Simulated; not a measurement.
Wanted: a high index at 1550 nm with the onset over 1.2 eV, as computed with an electronic-structure code, PBE, independent particles, with spin-orbit coupling.

Task: Which candidate fits best?
A. GaAs (F-43m)
B. MgTe (F-43m)
C. InP (F-43m)
D. CdF2 (Fm-3m)
E. RbScS2 (R-3m)

Result: E. RbScS2: onset 2.45 eV, n(1550 nm) = 2.62, ε∞ 6.67/5.79; MgTe: onset 2.22 eV, n(1550 nm) = 2.50, ε∞ 6.09; InP: onset 0.83 eV, n(1550 nm) = 3.56, ε∞ 11.40; CdF2: onset 3.85 eV, n(1550 nm) = 1.72, ε∞ 2.95; GaAs: onset 0.71 eV, n(1550 nm) = 3.91, ε∞ 14.30. Onset means α over 10⁴ cm⁻¹ along the first axis, or the direct gap if that lies higher, at a semilocal gap, which is as a rule too small; an indirect gap lets a real crystal absorb weakly lower down.

Wall times in the study that this comes from, which may hold more runs than are used here (cutoff 420 eV), on shared hosts:

| run | level | formula | atoms | k-mesh | dense mesh | hardware | wall time |
| --- | --- | --- | --- | --- | --- | --- | --- |
| SCF and bands | PBE | MgTe | 2 | 6×6×6 | – | 4 threads of Intel Xeon Platinum 8259CL at 2.50GHz (Skylake/Cascade Lake) | 1.5 s |
| SCF and optical response | PBE, spin-orbit | MgTe | 2 | 6×6×6 | 8×8×8 | 4 threads of Intel Xeon Platinum 8259CL at 2.50GHz (Skylake/Cascade Lake) | 47 s |
| SCF and bands | PBE | InP | 2 | 7×7×7 | – | 4 threads of Arm Neoverse V1 | 1.1 s |
| SCF and optical response | PBE, spin-orbit | InP | 2 | 7×7×7 | 8×8×8 | 4 threads of Arm Neoverse V1 | 38 s |
| SCF and bands | PBE | RbScS2 | 4 | 7×7×7 | – | 4 threads of Arm Neoverse V1 | 5.9 s |
| SCF and optical response | PBE, spin-orbit | RbScS2 | 4 | 7×7×7 | 8×8×8 | 4 threads of Arm Neoverse V1 | 16 min |
| SCF and bands | PBE | CdF2 | 3 | 7×7×7 | – | 2 threads of Intel Xeon Platinum 8259CL at 2.50GHz (Skylake/Cascade Lake) | 9.9 s |
| SCF and optical response | PBE, spin-orbit | CdF2 | 3 | 7×7×7 | 10×10×10 | 2 threads of Intel Xeon Platinum 8259CL at 2.50GHz (Skylake/Cascade Lake) | 71 s |
| SCF and bands | PBE | GaAs | 2 | 7×7×7 | – | 4 threads of Intel Xeon Platinum 8488C (Sapphire Rapids) | 2.3 s |
| SCF and optical response | PBE, spin-orbit | GaAs | 2 | 7×7×7 | 8×8×8 | 4 threads of Intel Xeon Platinum 8488C (Sapphire Rapids) | 30 s |
